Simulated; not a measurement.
# Preparing Ga2S3 (Cc) as a host crystal

Aim: the runs on the perfect crystal Ga2S3 (Cc) that a defect calculation needs first.

Calculated with an electronic-structure code; plane-wave PAW DFT, PBEsol; relaxation of the defect-free supercell from random displacements, a test of the host's stability.

### Step 1. The starting structure

The structure is monoclinic, space group Cc (No. 9). The conventional cell has a = 11.123 Å, b = 6.394 Å, c = 7.004 Å, α = 90.00°, β = 121.02°, γ = 90.00°. Nearest to Ga lie 4 S at 2.21 to 2.33 Å. Ga has 4 S at 2.20 to 2.33 Å nearest. Nearest to S lie 3 Ga at 2.31 to 2.33 Å. S has 3 Ga at 2.31 to 2.33 Å nearest. S has 2 Ga at 2.20 to 2.21 Å nearest. Farther neighbours and most contacts between anions are not listed.

### Step 2. Defect free supercell relaxed from displaced atoms

The input displaces the atoms at random before the relaxation, so that it can leave a symmetric saddle if there is one.

File pristine.rattled/input.yaml:

```yaml
crystal:
  lattice:
    - [-3.6043398669, 6.3936476925, 6.0053285219]
    - [7.5182500435, 0.0, 5.9968630403]
    - [11.1225899104, 6.3936476925, -0.0084654817]
  atoms:
    - { symbol: Ga, position: [0.3250502781, 0.0555939346, 0.2417277573] }
    - { symbol: Ga, position: [0.3250502781, 0.0555939346, 0.7417277573] }
    - { symbol: Ga, position: [0.8250502781, 0.5555939346, 0.2417277573] }
    - { symbol: Ga, position: [0.8250502781, 0.5555939346, 0.7417277573] }
    - { symbol: Ga, position: [0.0082722427, 0.87237197, 0.4249497219] }
    - { symbol: Ga, position: [0.0082722427, 0.87237197, 0.9249497219] }
    - { symbol: Ga, position: [0.5082722427, 0.37237197, 0.4249497219] }
    - { symbol: Ga, position: [0.5082722427, 0.37237197, 0.9249497219] }
    - { symbol: Ga, position: [0.0059465456, 0.3656255562, 0.0907764249] }
    - { symbol: Ga, position: [0.0059465456, 0.3656255562, 0.5907764249] }
    - { symbol: Ga, position: [0.5059465456, 0.8656255562, 0.0907764249] }
    - { symbol: Ga, position: [0.5059465456, 0.8656255562, 0.5907764249] }
    - { symbol: Ga, position: [0.1592235751, 0.7123485267, 0.2440534544] }
    - { symbol: Ga, position: [0.1592235751, 0.7123485267, 0.7440534544] }
    - { symbol: Ga, position: [0.6592235751, 0.2123485267, 0.2440534544] }
    - { symbol: Ga, position: [0.6592235751, 0.2123485267, 0.7440534544] }
    - { symbol: S, position: [0.3696304258, 0.1252303027, 0.0340994156] }
    - { symbol: S, position: [0.3696304258, 0.1252303027, 0.5340994156] }
    - { symbol: S, position: [0.8696304258, 0.6252303027, 0.0340994156] }
    - { symbol: S, position: [0.8696304258, 0.6252303027, 0.5340994156] }
    - { symbol: S, position: [0.2159005844, 0.7789601441, 0.3803695742] }
    - { symbol: S, position: [0.2159005844, 0.7789601441, 0.8803695742] }
    - { symbol: S, position: [0.7159005844, 0.2789601441, 0.3803695742] }
    - { symbol: S, position: [0.7159005844, 0.2789601441, 0.8803695742] }
    - { symbol: S, position: [0.0402868621, 0.4465197247, 0.3760403813] }
    - { symbol: S, position: [0.0402868621, 0.4465197247, 0.8760403813] }
    - { symbol: S, position: [0.5402868621, 0.9465197247, 0.3760403813] }
    - { symbol: S, position: [0.5402868621, 0.9465197247, 0.8760403813] }
    - { symbol: S, position: [0.3739596187, 0.6128469681, 0.2097131379] }
    - { symbol: S, position: [0.3739596187, 0.6128469681, 0.7097131379] }
    - { symbol: S, position: [0.8739596187, 0.1128469681, 0.2097131379] }
    - { symbol: S, position: [0.8739596187, 0.1128469681, 0.7097131379] }
    - { symbol: S, position: [0.0501904544, 0.9669229158, 0.036463612] }
    - { symbol: S, position: [0.0501904544, 0.9669229158, 0.536463612] }
    - { symbol: S, position: [0.5501904544, 0.4669229158, 0.036463612] }
    - { symbol: S, position: [0.5501904544, 0.4669229158, 0.536463612] }
    - { symbol: S, position: [0.213536388, 0.3035769822, 0.1998095456] }
    - { symbol: S, position: [0.213536388, 0.3035769822, 0.6998095456] }
    - { symbol: S, position: [0.713536388, 0.8035769822, 0.1998095456] }
    - { symbol: S, position: [0.713536388, 0.8035769822, 0.6998095456] }
basis:
  ecutwfc: 420
  xc_grid: 2
hamiltonian:
  xc: pbesol
kpoints:
  mp_grid: { grid: [1, 1, 1] }
scf:
  occupations: { method: fermi_dirac, width: 0.01 }
  max_iter: 100
  lower_state_search: "off"
output:
  forces: true
relax:
  f_tol: 0.015
  max_steps: 120
  random_displacement: { amplitude: 0.06, seed: 1148 }
checkpoint:
  write: "../pristine.rattled.run"
  compress: false
  write_wavefunctions: false
  write_every: 100000
```

Run with:

```
dft run input.yaml --threads 8 --pin off --max-ram 15073MiB --backend cpu --events-out ev --progress --plain --runs-dir out
```

Numbers of over 12 decimals in the logs are rounded to 6 here.

Log:

```text
[... repeated set-up lines and file paths are left out, and long positions are rounded to six places ...]
Engine: dft, aarch64-unknown-linux-gnu
Pseudopotentials: kind: paw
Pseudopotential: Ga, paw, valence charge 13, recommended cutoff 420 eV (normal), Ga.paw
Pseudopotential: S, paw, valence charge 6, recommended cutoff 420 eV (normal), S.paw
Functional definition: PBEsol
  exchange = pbesol_x
  correlation = pbesol_c
Crystal: 40 atoms, lattice volume = 853.735 Å³
Basis set: ecut = 420 eV, 16707 PW (Γ), exchange–correlation on 128×144×180 points (8 copies of the dense FFT grid, shifted against one another)
Bands: 216, of which v1, the nominal top of the filled ones, is band 176 counted from 1 (175 counted from 0)
Symmetry: 1 space group operations
k-points: 1
Non-local potential: Ga, projectors of the file, l = 0: 2, l = 1: 2, l = 2: 3, l = 3: 1
Non-local potential: S, projectors of the file, l = 0: 2, l = 1: 2, l = 2: 2
PAW form: soft (Blöchl's): semilocal exchange-correlation on the pseudo side does not see the compensation charge
PAW frozen core: Ga, regenerated for the run's functional, and the local potential with it (the file was generated under x = pbe(κ = 0.804, μ = 0.219515), c = pbe(β = 0.066725))
PAW frozen core: S, regenerated for the run's functional, and the local potential with it (the file was generated under x = pbe(κ = 0.804, μ = 0.219515), c = pbe(β = 0.066725))
PAW one-centre angular grid: Ga, 590 points (default); XC on 64 Gauss nodes
PAW one-centre angular grid: S, 110 points (default); XC on 64 Gauss nodes
Initial density: superposition of atomic densities (neutral atoms: chi_scale 0, normalization atom), corrected by the library's trained network
Initial wavefunctions: pseudopotential atomic-orbital guess
Functional: x = pbesol(κ = 0.804, μ = 0.123457), c = pbesol(β = 0.046)
SCF iter   1: F=—  HF=-81155.225112 eV  |F-HF|=—  |Δ(HF+E_count)|=         —  Δρ=4.72e-3  dr2=2.97e-1  ethr=1.77e-3  ⟨swp⟩=6.0  Hψ=825  notcnv=0
preconditioner: auto → Resta (q_TF=auto, 2.354 Å⁻¹)  ε∞=4.0  [insulator: Δε(μ)=1.634 eV  Ē_g=13.785 eV  σ=0.010 eV  W_gap=1.00  n_scr=196 (ndim 8)  ℏωp=23.8 eV  f_vac=0.021  D(μ)=0.00/eV (n_scr^D=0)  ε∞_Penn≈4.0]
SCF iter   2: F=—  HF=-81155.149596 eV  |F-HF|=—  |Δ(HF+E_count)|=   7.55e-2  Δρ=1.72e-3  dr2=4.06e-2  ethr=8.44e-5  ⟨swp⟩=2.0  Hψ=293  notcnv=0  defer=35
SCF iter   3: F=—  HF=-81155.142304 eV  |F-HF|=—  |Δ(HF+E_count)|=   7.29e-3  Δρ=4.86e-4  dr2=2.50e-3  ethr=1.15e-5  ⟨swp⟩=2.0  Hψ=281  notcnv=0  defer=35
SCF iter   4: F=—  HF=-81155.143240 eV  |F-HF|=—  |Δ(HF+E_count)|=   9.36e-4  Δρ=2.58e-4  dr2=5.63e-4  ethr=7.11e-7  ⟨swp⟩=2.0  Hψ=334  notcnv=0  defer=35
SCF iter   5: F=—  HF=-81155.143234 eV  |F-HF|=—  |Δ(HF+E_count)|=   6.20e-6  Δρ=6.63e-5  dr2=4.27e-5  ethr=1.60e-7  ⟨swp⟩=2.0  Hψ=357  notcnv=0  defer=35
SCF iter   6: F=-81155.143295 eV  HF=-81155.143289 eV  |F-HF|=6.71e-6  |Δ(HF+E_count)|=   5.47e-5  Δρ=2.33e-5  dr2=4.69e-6  ethr=1.60e-9  ⟨swp⟩=4.0  Hψ=668  notcnv=0
SCF 1 converged in 6 iterations: F = -81155.143295 eV  dr2 = 4.69e-6
  greatest PAW one-centre occupation: 0.995 electrons in one spin orbital (limit 2), on the Ga atom at site 14 (counted from 0), in its partial waves of l = 2
relax step   1: F+E_penalty+E_count = -81155.14329531 eV  Δ(F+E_penalty+E_count) = +0.000e0 eV  max|allowed force component| = 1.205e0 eV/Å  Δτ_max = 0.0000 Å  (6 SCF iters, dr2 threshold 5.63e-6 eV, accepted)
[... the SCF cycles and remarks between the steps are left out from here to the last step ...]
relax step   2: F+E_penalty+E_count = -81155.66505802 eV  Δ(F+E_penalty+E_count) = -5.218e-1 eV  max|allowed force component| = 4.804e-1 eV/Å  Δτ_max = 0.0887 Å  (6 SCF iters, dr2 threshold 9.07e-5 eV, accepted)
relax step   3: F+E_penalty+E_count = -81155.78363195 eV  Δ(F+E_penalty+E_count) = -1.186e-1 eV  max|allowed force component| = 3.538e-2 eV/Å  Δτ_max = 0.0775 Å  (6 SCF iters, dr2 threshold 1.44e-5 eV, accepted)
SCF iter   1: F=—  HF=-81155.785871 eV  |F-HF|=—  |Δ(HF+E_count)|=         —  Δρ=8.74e-4  dr2=2.57e-3  ethr=1.10e-5  ⟨swp⟩=4.0  Hψ=366  notcnv=0  defer=35
SCF iter   2: F=—  HF=-81155.785346 eV  |F-HF|=—  |Δ(HF+E_count)|=   5.25e-4  Δρ=4.32e-4  dr2=6.45e-4  ethr=7.31e-7  ⟨swp⟩=2.0  Hψ=425  notcnv=0  defer=35
SCF iter   3: F=—  HF=-81155.785244 eV  |F-HF|=—  |Δ(HF+E_count)|=   1.02e-4  Δρ=4.70e-5  dr2=2.22e-5  ethr=1.83e-7  ⟨swp⟩=2.0  Hψ=340  notcnv=0  defer=35
SCF iter   4: F=—  HF=-81155.785726 eV  |F-HF|=—  |Δ(HF+E_count)|=   4.81e-4  Δρ=2.03e-5  dr2=3.74e-6  ethr=6.32e-9  ⟨swp⟩=2.0  Hψ=357  notcnv=0  defer=35
SCF iter   5: F=—  HF=-81155.785724 eV  |F-HF|=—  |Δ(HF+E_count)|=   1.66e-6  Δρ=8.23e-6  dr2=5.66e-7  ethr=1.06e-9  ⟨swp⟩=2.0  Hψ=357  notcnv=0  defer=35
SCF iter   6: F=-81155.785724 eV  HF=-81155.785724 eV  |F-HF|=4.59e-8  |Δ(HF+E_count)|=   7.01e-8  Δρ=2.70e-6  dr2=9.71e-8  ethr=2.84e-11  ⟨swp⟩=4.0  Hψ=748  notcnv=0
SCF 4 converged in 6 iterations: F = -81155.785724 eV  dr2 = 9.71e-8
relax step   4: F+E_penalty+E_count = -81155.78572409 eV  Δ(F+E_penalty+E_count) = -2.092e-3 eV  max|allowed force component| = 1.108e-2 eV/Å  Δτ_max = 0.0172 Å  (6 SCF iters, accepted)
SCF converged after 6 iterations
Free energy (F): -81155.785724 eV
Harris-Foulkes:  -81155.785724 eV  (|F-HF|=4.59e-8)
Internal energy: -81155.785724 eV  (E = F + TS)
E sigma→0 (E₀):  -81155.785724 eV
Fermi energy:    6.541450 eV
--- Per-component energies (eV) ---
  E_band       = -1433.468105
  E_kinetic    = 4405.514394
  E_local      = -40258.317948  (includes V_loc(G=0)·N_el)
  E_nonlocal   = 7537.718057
  E_hartree    = 18328.536188
  E_xc         = -3390.312304
  E_vxc        = -3010.987518  (∫ρ·V_xc dr)
  E_paw        = -45250.674379  (= ΣΔE_a)
  E_vpaw       = -6764.470460  (= ΣTr[D̂ρ^β])
  E_aug_tail   = -0.001903  (compensation charges beyond the density's cutoff)
  E_ewald      = -22543.542256
  E_core_change = 15.294428  (= ΣΔE_core)
  E_smearing   = -0.000000  (= −TS)
  E_closure    = -0.000000  (closes the sum)
  Σ components = -81155.785724   (vs F -81155.785724, Δ=0.00e0)
--- Forces (eV/Å), atoms counted from 1 ---
  atom   1  Ga     0.00108884    -0.00463314    -0.00694803
  atom   2  Ga     0.00105436     0.00312269    -0.00019235
  atom   3  Ga     0.00088026     0.00186201    -0.00458494
  atom   4  Ga    -0.00698280    -0.00580333     0.00334543
  atom   5  Ga    -0.00398061     0.00796903    -0.00609758
  atom   6  Ga     0.00256401    -0.00451225    -0.00235853
  atom   7  Ga    -0.00471030     0.00107137    -0.00867486
  atom   8  Ga     0.00025309    -0.00167681    -0.00186496
  atom   9  Ga    -0.00016373     0.00334533     0.00772213
  atom  10  Ga     0.00554451    -0.00691712    -0.00377844
  atom  11  Ga     0.00073883    -0.00381768     0.00475841
  atom  12  Ga     0.00437122    -0.00056863    -0.00658577
  atom  13  Ga     0.00281446     0.00353514     0.00015663
  atom  14  Ga    -0.00310078     0.00196933    -0.00328811
  atom  15  Ga     0.00554538     0.00324908    -0.00238839
  atom  16  Ga    -0.00407895     0.00842562    -0.01108791
  atom  17  S      0.00005891    -0.00168781    -0.00140421
  atom  18  S     -0.00180302    -0.00509476     0.00565091
  atom  19  S      0.00469041    -0.00207483    -0.00181942
  atom  20  S      0.00048569    -0.00158460     0.00032677
  atom  21  S      0.00287541     0.00113458     0.00203428
  atom  22  S     -0.00031558     0.00203156     0.00045129
  atom  23  S     -0.00180434    -0.00038807     0.00129929
  atom  24  S     -0.00023935    -0.00157298    -0.00041860
  atom  25  S     -0.00175232    -0.00064866     0.00475008
  atom  26  S      0.00268339    -0.00148405     0.00067562
  atom  27  S      0.00243419    -0.00181828     0.00184870
  atom  28  S      0.00037188    -0.00350152     0.00272726
  atom  29  S      0.00062206     0.00255733     0.00315615
  atom  30  S      0.00052224     0.00054799    -0.00041886
  atom  31  S     -0.00173568    -0.00021355    -0.00161511
  atom  32  S      0.00053750     0.00208632     0.00351710
  atom  33  S     -0.00268010     0.00467157     0.00123818
  atom  34  S      0.00037530     0.00335161     0.00562590
  atom  35  S     -0.00028797     0.00561815     0.00120202
  atom  36  S     -0.00086709     0.00141461     0.00644222
  atom  37  S      0.00019069    -0.00304670     0.00237180
  atom  38  S     -0.00484969    -0.00254444     0.00093934
  atom  39  S     -0.00046052    -0.00112479     0.00163233
  atom  40  S     -0.00087163    -0.00322473     0.00144459
  max |Σ_I F_I| component: 2.10e-4 eV/Å
--- Relaxed structure (4 steps of the walk, 4 accepted, 0 SCFs on fresh bases) ---
  F+E_penalty+E_count = -81155.78572409 eV   max|allowed force component| = 1.108e-2 eV/Å
  atoms:
    - { symbol: Ga, position: [0.323276, 0.053225, 0.243034] }
    - { symbol: Ga, position: [0.323206, 0.053299, 0.743010] }
    - { symbol: Ga, position: [0.823100, 0.553386, 0.242830] }
    - { symbol: Ga, position: [0.823281, 0.553114, 0.743272] }
    - { symbol: Ga, position: [0.007578, 0.868853, 0.427503] }
    - { symbol: Ga, position: [0.007759, 0.868732, 0.927505] }
    - { symbol: Ga, position: [0.507643, 0.368949, 0.427527] }
    - { symbol: Ga, position: [0.507744, 0.368734, 0.927539] }
    - { symbol: Ga, position: [0.005268, 0.364145, 0.091934] }
    - { symbol: Ga, position: [0.005357, 0.364278, 0.591936] }
    - { symbol: Ga, position: [0.505141, 0.864176, 0.091949] }
    - { symbol: Ga, position: [0.505504, 0.864431, 0.591797] }
    - { symbol: Ga, position: [0.158620, 0.710793, 0.245399] }
    - { symbol: Ga, position: [0.158904, 0.710850, 0.745426] }
    - { symbol: Ga, position: [0.658710, 0.210999, 0.245301] }
    - { symbol: Ga, position: [0.658808, 0.211139, 0.745373] }
    - { symbol: S, position: [0.369599, 0.122586, 0.036059] }
    - { symbol: S, position: [0.369681, 0.122500, 0.536136] }
    - { symbol: S, position: [0.869676, 0.622535, 0.035957] }
    - { symbol: S, position: [0.869621, 0.622456, 0.536235] }
    - { symbol: S, position: [0.214523, 0.777562, 0.381049] }
    - { symbol: S, position: [0.214711, 0.777504, 0.881158] }
    - { symbol: S, position: [0.714548, 0.277615, 0.381091] }
    - { symbol: S, position: [0.714790, 0.277351, 0.881349] }
    - { symbol: S, position: [0.037779, 0.446860, 0.376716] }
    - { symbol: S, position: [0.038137, 0.446754, 0.876757] }
    - { symbol: S, position: [0.538071, 0.946830, 0.376663] }
    - { symbol: S, position: [0.537968, 0.947025, 0.876692] }
    - { symbol: S, position: [0.373831, 0.610736, 0.212797] }
    - { symbol: S, position: [0.374122, 0.610922, 0.712735] }
    - { symbol: S, position: [0.873881, 0.110852, 0.212781] }
    - { symbol: S, position: [0.873920, 0.110870, 0.712778] }
    - { symbol: S, position: [0.054926, 0.966534, 0.035640] }
    - { symbol: S, position: [0.055025, 0.966452, 0.535721] }
    - { symbol: S, position: [0.554984, 0.466686, 0.035550] }
    - { symbol: S, position: [0.554834, 0.466643, 0.535723] }
    - { symbol: S, position: [0.215007, 0.306380, 0.195723] }
    - { symbol: S, position: [0.215066, 0.306532, 0.695682] }
    - { symbol: S, position: [0.714947, 0.806552, 0.195544] }
    - { symbol: S, position: [0.715195, 0.806566, 0.695650] }
```

Elapsed: 13 s, on 8 threads of Arm Neoverse N1, shared host; peak memory 0.97 GiB.

Step by step:

```tsv
step	energy less that of the first step (eV)	largest force component (eV/Å)
1	0.0000	1.2047
2	-0.5218	0.4804
3	-0.6403	0.0354
4	-0.6424	0.0111
```

The atoms that moved most (Å, from the sites as typed, ahead of the random displacement, the mean shift of all atoms taken out):

```tsv
atom	dx	dy	dz	length
S39	-0.030	-0.023	0.034	0.051
S40	-0.030	-0.021	0.036	0.051
S38	-0.029	-0.021	0.035	0.050
S35	-0.029	0.020	0.035	0.050
S34	-0.029	0.022	0.034	0.050
S37	-0.030	-0.021	0.033	0.049
S33	-0.029	0.020	0.034	0.049
S36	-0.027	0.020	0.034	0.048
```

The relaxed structure:

```xyz
40
Lattice="-3.6043 6.3936 6.0053 7.5183 0.0000 5.9969 11.1226 6.3936 -0.0085" Properties=species:S:1:pos:R:3 pbc="T T T"
Ga    1.9381    3.6208    2.2585
Ga    7.5000    6.8170    2.2543
Ga    3.8947    6.8152    8.2595
Ga    9.4582   10.0160    8.2547
Ga   11.2599    2.7818    5.2523
Ga   16.8196    5.9797    5.2484
Ga    5.6993    5.9791    5.2575
Ga   11.2588    9.1767    5.2526
Ga    3.7413    0.6215    2.2146
Ga    9.3033    3.8189    2.2117
Ga    5.6991    3.8176    8.2151
Ga   11.2593    7.0158    8.2146
Ga    7.5017    2.5832    5.2130
Ga   13.0627    5.7820    5.2108
Ga    1.9405    5.7799    5.2190
Ga    7.5033    8.9778    5.2162
S    -0.0095    2.5936    2.9544
S     5.5517    5.7915    2.9501
S     1.9457    5.7903    8.9556
S     7.5097    8.9885    8.9506
S     9.3109    3.8079    5.9480
S    14.8723    7.0066    5.9445
S     3.7504    7.0051    5.9527
S     9.3117   10.2051    5.9483
S     7.4135    2.6501    2.9035
S    12.9732    5.8495    2.9007
S     9.3686    5.8485    8.9061
S    14.9320    9.0448    8.9024
S     5.6111    3.7507    5.9057
S    11.1721    6.9490    5.9043
S     0.0503    6.9477    5.9109
S     5.6116   10.1448    5.9070
S     7.4651    0.5790    6.1257
S    13.0263    3.7770    6.1216
S     1.9037    3.7757    6.1312
S     7.4672    6.9726    6.1258
S     3.7054    2.6261    3.1268
S     9.2672    5.8230    3.1239
S     5.6619    5.8214    9.1286
S    11.2236    9.0204    9.1260
```

The relaxation ends 16 meV an atom lower than the displaced start, with a largest force component of 0.011 eV/Å.

### Step 3. Outcome

| Item | Value |
| --- | --- |
| symmetric supercell less the displaced and relaxed one | 0.000 eV |

What this shows: The energy fell by 0.642 eV from the randomly displaced start; against the sites as typed, S39 ends farthest off, by 0.05 Å, once the mean shift is taken out. The displaced cell ends within 0.01 eV of the symmetric one, so no lower structure shows in this supercell. All at zero temperature.

[Logs are printed without paths, hosts, clocks, repeated set-up lines and the standing remarks that a program may print on its own settings, such as how far it seeks lower states.]

[Hosts, paths, dates, database ids (printed as entryN), source tags and the programs' standing remarks are cut or masked in the printed files.]

[Runs of the host that timed out are not shown.]

[For some hosts the program warned that the k-mesh of the response run may be too coarse for force constants and the static dielectric constant; such warnings are not always shown.]
